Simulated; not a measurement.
# AlPO4 (P3_121): the host for defect calculations, part 3 of 4

Aim: the runs on the perfect crystal AlPO4 (P3_121) that a defect calculation needs first.

Plane-wave PAW DFT, PBEsol; relaxation of the host's cell and atoms (the session's first sound run).

So far. Step 3 (Dielectric tensors of the host): The principal values of the electronic dielectric tensor are 2.41, 2.41 and 2.45. The static dielectric tensor is isotropic, 4.71.

### 6. Defect free supercell relaxed from its symmetric sites

This cell, the one that will hold the defects, is built from the relaxed host. Its coarser k-points can move the atoms a little, so it is relaxed from the symmetric sites, as the reference for the test of stability.

This step: plane-wave PAW DFT, PBEsol; relaxation of the defect-free supercell from its symmetric sites.

File pristine.symmetric/input.yaml:

```yaml
crystal:
  lattice:
    - [9.9576849971, 5.82e-08, 0.0]
    - [-4.9788425489, 8.6236081413, 0.0]
    - [0.0, 0.0, 11.0221711905]
  atoms:
    - { symbol: Al, position: [0.2335858576, 0.0, 0.3333333333] }
    - { symbol: Al, position: [0.0, 0.2335858576, 0.6666666667] }
    - { symbol: Al, position: [0.2664141424, 0.2664141424, 0.0] }
    - { symbol: P, position: [0.2336602724, 0.0, 0.8333333333] }
    - { symbol: P, position: [0.0, 0.2336602724, 0.1666666667] }
    - { symbol: P, position: [0.2663397276, 0.2663397276, 0.5] }
    - { symbol: O, position: [0.128647309, 0.2072295854, 0.1162008236] }
    - { symbol: O, position: [0.2927704146, 0.4214177236, 0.4495341569] }
    - { symbol: O, position: [0.0785822764, 0.371352691, 0.7828674903] }
    - { symbol: O, position: [0.4214177236, 0.2927704146, 0.5504658431] }
    - { symbol: O, position: [0.371352691, 0.0785822764, 0.2171325097] }
    - { symbol: O, position: [0.2072295854, 0.128647309, 0.8837991764] }
    - { symbol: O, position: [0.2076820092, 0.1455323128, 0.3975138973] }
    - { symbol: O, position: [0.3544676872, 0.0621496964, 0.7308472306] }
    - { symbol: O, position: [0.4378503036, 0.2923179908, 0.064180564] }
    - { symbol: O, position: [0.0621496964, 0.3544676872, 0.2691527694] }
    - { symbol: O, position: [0.2923179908, 0.4378503036, 0.935819436] }
    - { symbol: O, position: [0.1455323128, 0.2076820092, 0.6024861027] }
    - { symbol: Al, position: [0.2335858576, 0.5, 0.3333333333] }
    - { symbol: Al, position: [0.0, 0.7335858576, 0.6666666667] }
    - { symbol: Al, position: [0.2664141424, 0.7664141424, 0.0] }
    - { symbol: P, position: [0.2336602724, 0.5, 0.8333333333] }
    - { symbol: P, position: [0.0, 0.7336602724, 0.1666666667] }
    - { symbol: P, position: [0.2663397276, 0.7663397276, 0.5] }
    - { symbol: O, position: [0.128647309, 0.7072295854, 0.1162008236] }
    - { symbol: O, position: [0.2927704146, 0.9214177236, 0.4495341569] }
    - { symbol: O, position: [0.0785822764, 0.871352691, 0.7828674903] }
    - { symbol: O, position: [0.4214177236, 0.7927704146, 0.5504658431] }
    - { symbol: O, position: [0.371352691, 0.5785822764, 0.2171325097] }
    - { symbol: O, position: [0.2072295854, 0.628647309, 0.8837991764] }
    - { symbol: O, position: [0.2076820092, 0.6455323128, 0.3975138973] }
    - { symbol: O, position: [0.3544676872, 0.5621496964, 0.7308472306] }
    - { symbol: O, position: [0.4378503036, 0.7923179908, 0.064180564] }
    - { symbol: O, position: [0.0621496964, 0.8544676872, 0.2691527694] }
    - { symbol: O, position: [0.2923179908, 0.9378503036, 0.935819436] }
    - { symbol: O, position: [0.1455323128, 0.7076820092, 0.6024861027] }
    - { symbol: Al, position: [0.7335858576, 0.0, 0.3333333333] }
    - { symbol: Al, position: [0.5, 0.2335858576, 0.6666666667] }
    - { symbol: Al, position: [0.7664141424, 0.2664141424, 0.0] }
    - { symbol: P, position: [0.7336602724, 0.0, 0.8333333333] }
    - { symbol: P, position: [0.5, 0.2336602724, 0.1666666667] }
    - { symbol: P, position: [0.7663397276, 0.2663397276, 0.5] }
    - { symbol: O, position: [0.628647309, 0.2072295854, 0.1162008236] }
    - { symbol: O, position: [0.7927704146, 0.4214177236, 0.4495341569] }
    - { symbol: O, position: [0.5785822764, 0.371352691, 0.7828674903] }
    - { symbol: O, position: [0.9214177236, 0.2927704146, 0.5504658431] }
    - { symbol: O, position: [0.871352691, 0.0785822764, 0.2171325097] }
    - { symbol: O, position: [0.7072295854, 0.128647309, 0.8837991764] }
    - { symbol: O, position: [0.7076820092, 0.1455323128, 0.3975138973] }
    - { symbol: O, position: [0.8544676872, 0.0621496964, 0.7308472306] }
    - { symbol: O, position: [0.9378503036, 0.2923179908, 0.064180564] }
    - { symbol: O, position: [0.5621496964, 0.3544676872, 0.2691527694] }
    - { symbol: O, position: [0.7923179908, 0.4378503036, 0.935819436] }
    - { symbol: O, position: [0.6455323128, 0.2076820092, 0.6024861027] }
    - { symbol: Al, position: [0.7335858576, 0.5, 0.3333333333] }
    - { symbol: Al, position: [0.5, 0.7335858576, 0.6666666667] }
    - { symbol: Al, position: [0.7664141424, 0.7664141424, 0.0] }
    - { symbol: P, position: [0.7336602724, 0.5, 0.8333333333] }
    - { symbol: P, position: [0.5, 0.7336602724, 0.1666666667] }
    - { symbol: P, position: [0.7663397276, 0.7663397276, 0.5] }
    - { symbol: O, position: [0.628647309, 0.7072295854, 0.1162008236] }
    - { symbol: O, position: [0.7927704146, 0.9214177236, 0.4495341569] }
    - { symbol: O, position: [0.5785822764, 0.871352691, 0.7828674903] }
    - { symbol: O, position: [0.9214177236, 0.7927704146, 0.5504658431] }
    - { symbol: O, position: [0.871352691, 0.5785822764, 0.2171325097] }
    - { symbol: O, position: [0.7072295854, 0.628647309, 0.8837991764] }
    - { symbol: O, position: [0.7076820092, 0.6455323128, 0.3975138973] }
    - { symbol: O, position: [0.8544676872, 0.5621496964, 0.7308472306] }
    - { symbol: O, position: [0.9378503036, 0.7923179908, 0.064180564] }
    - { symbol: O, position: [0.5621496964, 0.8544676872, 0.2691527694] }
    - { symbol: O, position: [0.7923179908, 0.9378503036, 0.935819436] }
    - { symbol: O, position: [0.6455323128, 0.7076820092, 0.6024861027] }
basis:
  ecutwfc: 420
  xc_grid: 2
hamiltonian:
  xc: pbesol
kpoints:
  mp_grid: { grid: [1, 1, 1], shift: [0.25, 0.25, 0.25] }
scf:
  occupations: { method: fermi_dirac, width: 0.01 }
  max_iter: 80
output:
  forces: true
relax:
  f_tol: 0.01
  max_steps: 60
  escape_saddle: false
checkpoint:
  write: "../pristine.symmetric.run"
  compress: false
  write_wavefunctions: false
  write_every: 100000
```

On the command line:

```console
$ dft run input.yaml --threads 4 --pin off --max-ram 7536MiB --backend cpu --events-out ev --progress --plain --runs-dir out
```

Numbers of over 12 decimals in the logs are rounded to 6 here.

The program printed:

```text
[...]
Crystal: 72 atoms, lattice volume = 946.487 Å³
Basis set: ecut = 420 eV, 18493 PW (Γ), exchange–correlation on 144×144×150 points (8 copies of the dense FFT grid, shifted against one another)
Bands: 264, of which v1, the nominal top of the filled ones, is band 192 counted from 1 (191 counted from 0)
Symmetry: 4 space group operations
k-points: 1
[...]
SCF iter   1: F=—  HF=-42166.060979 eV  |F-HF|=—  |Δ(HF+E_count)|=         —  Δρ=1.11e-2  dr2=8.78e-1  ethr=1.77e-3  ⟨swp⟩=7.0  Hψ=1348  notcnv=0  defer=44
[...]
SCF iter   7: F=-42165.813487 eV  HF=-42165.813487 eV  |F-HF|=5.35e-7  |Δ(HF+E_count)|=   5.11e-7  Δρ=5.07e-6  dr2=2.17e-7  ethr=6.51e-10  ⟨swp⟩=3.0  Hψ=924  notcnv=0
SCF 1 converged in 7 iterations: F = -42165.813487 eV  dr2 = 2.17e-7
[...]
relax step   1: F+E_penalty+E_count = -42165.81348719 eV  Δ(F+E_penalty+E_count) = +0.000e0 eV  max|allowed force component| = 8.951e-3 eV/Å  Δτ_max = 0.0000 Å  (7 SCF iters, dr2 threshold 2.50e-6 eV, accepted)
[...]
SCF iter   3: F=-42165.813487 eV  HF=-42165.813487 eV  |F-HF|=2.60e-8  |Δ(HF+E_count)|=   2.77e-7  Δρ=1.86e-6  dr2=2.92e-8  ethr=2.25e-11  ⟨swp⟩=2.0  Hψ=801  notcnv=0
SCF 2 converged in 3 iterations: F = -42165.813487 eV  dr2 = 2.92e-8
relax step   2: F+E_penalty+E_count = -42165.81348729 eV  Δ(F+E_penalty+E_count) = -9.782e-8 eV  max|allowed force component| = 8.991e-3 eV/Å  Δτ_max = 0.0000 Å  (3 SCF iters, accepted)
SCF converged after 3 iterations
Free energy (F): -42165.813487 eV
[...]
Internal energy: -42165.813487 eV  (E = F + TS)
E sigma→0 (E₀):  -42165.813487 eV
Fermi energy:    5.221910 eV
[...]
--- Forces (eV/Å), atoms counted from 1 ---
  atom   1  Al     0.00105904     0.00174947     0.00192963
  atom   2  Al     0.00114598     0.00166137    -0.00224014
  atom   3  Al     0.00155560     0.00292730    -0.00026305
  atom   4  P      0.00363173     0.00355146     0.00306496
  atom   5  P      0.00140540     0.00444174    -0.00321252
  atom   6  P     -0.00001375     0.00056168     0.00025152
  atom   7  O     -0.00320787     0.00409455     0.00672330
  atom   8  O      0.00062592     0.00074858    -0.00024093
  atom   9  O     -0.00251193    -0.00899079     0.00164854
  atom  10  O      0.00050719     0.00124579     0.00087231
  atom  11  O     -0.00645133    -0.00684514    -0.00163843
  atom  12  O      0.00487245    -0.00008141    -0.00621261
  atom  13  O     -0.00033150    -0.00006802    -0.00056739
  atom  14  O     -0.00741342     0.00001028     0.00300194
  atom  15  O      0.00236434    -0.00027839     0.00148505
  atom  16  O      0.00452207    -0.00616653    -0.00330930
  atom  17  O     -0.00181149     0.00129298    -0.00128322
  atom  18  O      0.00005246     0.00015020    -0.00001028
  atom  19  Al     0.00105904     0.00174947     0.00192963
  atom  20  Al     0.00114598     0.00166137    -0.00224014
  atom  21  Al     0.00155560     0.00292730    -0.00026305
  atom  22  P      0.00363173     0.00355146     0.00306496
  atom  23  P      0.00140540     0.00444174    -0.00321252
  atom  24  P     -0.00001375     0.00056168     0.00025152
  atom  25  O     -0.00320787     0.00409455     0.00672330
  atom  26  O      0.00062592     0.00074858    -0.00024093
  atom  27  O     -0.00251193    -0.00899079     0.00164854
  atom  28  O      0.00050719     0.00124579     0.00087231
  atom  29  O     -0.00645133    -0.00684514    -0.00163843
  atom  30  O      0.00487245    -0.00008141    -0.00621261
  atom  31  O     -0.00033150    -0.00006802    -0.00056739
  atom  32  O     -0.00741342     0.00001028     0.00300194
  atom  33  O      0.00236434    -0.00027839     0.00148505
  atom  34  O      0.00452207    -0.00616653    -0.00330930
  atom  35  O     -0.00181149     0.00129298    -0.00128322
  atom  36  O      0.00005246     0.00015020    -0.00001028
  atom  37  Al     0.00105904     0.00174947     0.00192963
  atom  38  Al     0.00114598     0.00166137    -0.00224014
  atom  39  Al     0.00155560     0.00292730    -0.00026305
  atom  40  P      0.00363173     0.00355146     0.00306496
[...]
atom  61  O     -0.00320787     0.00409455     0.00672330
  atom  62  O      0.00062592     0.00074858    -0.00024093
  atom  63  O     -0.00251193    -0.00899079     0.00164854
  atom  64  O      0.00050719     0.00124579     0.00087231
  atom  65  O     -0.00645133    -0.00684514    -0.00163843
  atom  66  O      0.00487245    -0.00008141    -0.00621261
  atom  67  O     -0.00033150    -0.00006802    -0.00056739
  atom  68  O     -0.00741342     0.00001028     0.00300194
  atom  69  O      0.00236434    -0.00027839     0.00148505
  atom  70  O      0.00452207    -0.00616653    -0.00330930
  atom  71  O     -0.00181149     0.00129298    -0.00128322
  atom  72  O      0.00005246     0.00015020    -0.00001028
  max |Σ_I F_I| component: 2.05e-5 eV/Å
--- Relaxed structure (2 steps of the walk, 2 accepted, 0 SCFs on fresh bases) ---
  F+E_penalty+E_count = -42165.81348729 eV   max|allowed force component| = 8.991e-3 eV/Å
  atoms:
    - { symbol: Al, position: [0.2335858576, 0.0, 0.333333] }
    - { symbol: Al, position: [-1.3877787807814457e-17, 0.233586, 0.666667] }
    - { symbol: Al, position: [0.2664141424, 0.2664141424, 0.0] }
    - { symbol: P, position: [0.2336602724, 0, 0.833333] }
    - { symbol: P, position: [-1.3877787807814457e-17, 0.233660, 0.166667] }
    - { symbol: P, position: [0.2663397276, 0.2663397276, 0.500000] }
    - { symbol: O, position: [0.128647309, 0.207230, 0.116201] }
    - { symbol: O, position: [0.292770, 0.421418, 0.449534] }
    - { symbol: O, position: [0.078582, 0.371353, 0.782867] }
    - { symbol: O, position: [0.421418, 0.292770, 0.550466] }
    - { symbol: O, position: [0.371352691, 0.078582, 0.217133] }
    - { symbol: O, position: [0.207230, 0.128647309, 0.883799] }
    - { symbol: O, position: [0.207682, 0.145532, 0.397514] }
    - { symbol: O, position: [0.3544676872, 0.0621496964, 0.730847] }
    - { symbol: O, position: [0.4378503036, 0.2923179908, 0.064181] }
    - { symbol: O, position: [0.062150, 0.3544676872, 0.269153] }
    - { symbol: O, position: [0.292318, 0.437850, 0.935819] }
    - { symbol: O, position: [0.145532, 0.207682, 0.602486] }
    - { symbol: Al, position: [0.233586, 0.500000, 0.333333] }
    - { symbol: Al, position: [-1.1102230246251565e-16, 0.733586, 0.666667] }
    - { symbol: Al, position: [0.2664141424, 0.7664141424, 0.0] }
    - { symbol: P, position: [0.233660, 0.500000, 0.833333] }
    - { symbol: P, position: [-5.551115123125783e-17, 0.7336602724, 0.166667] }
    - { symbol: P, position: [0.266340, 0.766340, 0.500000] }
    - { symbol: O, position: [0.128647, 0.707230, 0.116201] }
    - { symbol: O, position: [0.292770, 0.921418, 0.449534] }
    - { symbol: O, position: [0.078582, 0.871353, 0.782867] }
    - { symbol: O, position: [0.421418, 0.7927704146, 0.550466] }
    - { symbol: O, position: [0.371352691, 0.5785822764, 0.217133] }
    - { symbol: O, position: [0.2072295854, 0.628647309, 0.883799] }
    - { symbol: O, position: [0.207682, 0.645532, 0.397514] }
    - { symbol: O, position: [0.3544676872, 0.5621496964, 0.730847] }
    - { symbol: O, position: [0.4378503036, 0.792318, 0.064181] }
    - { symbol: O, position: [0.062150, 0.8544676872, 0.269153] }
    - { symbol: O, position: [0.292318, 0.937850, 0.935819] }
    - { symbol: O, position: [0.145532, 0.707682, 0.602486] }
    - { symbol: Al, position: [0.7335858576, 0, 0.333333] }
    - { symbol: Al, position: [0.5, 0.233586, 0.666667] }
    - { symbol: Al, position: [0.7664141424, 0.2664141424, 0.0] }
    - { symbol: P, position: [0.7336602724, 0.0, 0.833333] }
    - { symbol: P, position: [0.5, 0.233660, 0.166667] }
    - { symbol: P, position: [0.7663397276, 0.266340, 0.500000] }
    - { symbol: O, position: [0.628647, 0.2072295854, 0.116201] }
    - { symbol: O, position: [0.7927704146, 0.421418, 0.449534] }
    - { symbol: O, position: [0.578582, 0.371353, 0.782867] }
    - { symbol: O, position: [0.921418, 0.292770, 0.550466] }
    - { symbol: O, position: [0.871352691, 0.0785822764, 0.217133] }
    - { symbol: O, position: [0.7072295854, 0.128647, 0.883799] }
    - { symbol: O, position: [0.7076820092, 0.1455323128, 0.397514] }
    - { symbol: O, position: [0.8544676872, 0.0621496964, 0.730847] }
    - { symbol: O, position: [0.9378503036, 0.292318, 0.064181] }
    - { symbol: O, position: [0.5621496964, 0.354468, 0.269153] }
    - { symbol: O, position: [0.7923179908, 0.4378503036, 0.935819] }
    - { symbol: O, position: [0.6455323128, 0.2076820092, 0.602486] }
    - { symbol: Al, position: [0.7335858576, 0.5, 0.333333] }
    - { symbol: Al, position: [0.500000, 0.733586, 0.666667] }
    - { symbol: Al, position: [0.7664141424, 0.7664141424, 0.0] }
    - { symbol: P, position: [0.733660, 0.500000, 0.833333] }
    - { symbol: P, position: [0.500000, 0.7336602724, 0.166667] }
    - { symbol: P, position: [0.766340, 0.766340, 0.500000] }
    - { symbol: O, position: [0.628647309, 0.707230, 0.116201] }
    - { symbol: O, position: [0.792770, 0.921418, 0.449534] }
    - { symbol: O, position: [0.5785822764, 0.871352691, 0.782867] }
    - { symbol: O, position: [0.9214177236, 0.792770, 0.550466] }
    - { symbol: O, position: [0.871352691, 0.5785822764, 0.217133] }
    - { symbol: O, position: [0.7072295854, 0.628647309, 0.883799] }
    - { symbol: O, position: [0.707682, 0.645532, 0.397514] }
    - { symbol: O, position: [0.854468, 0.562150, 0.730847] }
    - { symbol: O, position: [0.9378503036, 0.792318, 0.064181] }
    - { symbol: O, position: [0.5621496964, 0.854468, 0.269153] }
    - { symbol: O, position: [0.7923179908, 0.937850, 0.935819] }
    - { symbol: O, position: [0.645532, 0.7076820092, 0.602486] }
```

Elapsed: 8.3 s, on 4 threads of Intel Xeon 6975P-C (Granite Rapids), shared host; peak memory 1.7 GiB; 30 s of CPU time.

No atom moved by 0.005 Å in the relaxation.

(Continued in part 4 of 4.)

[Logs are printed without paths, hosts, clocks, repeated set-up lines and the standing remarks that a program may print on its own settings, such as how far it seeks lower states.]

[Hosts, paths, dates, database ids (printed as entryN), source tags and the programs' standing remarks are cut or masked in the printed files.]

[Runs of the host that timed out are not shown.]

[For some hosts the program warned that the k-mesh of the response run may be too coarse for force constants and the static dielectric constant; such warnings are not always shown.]
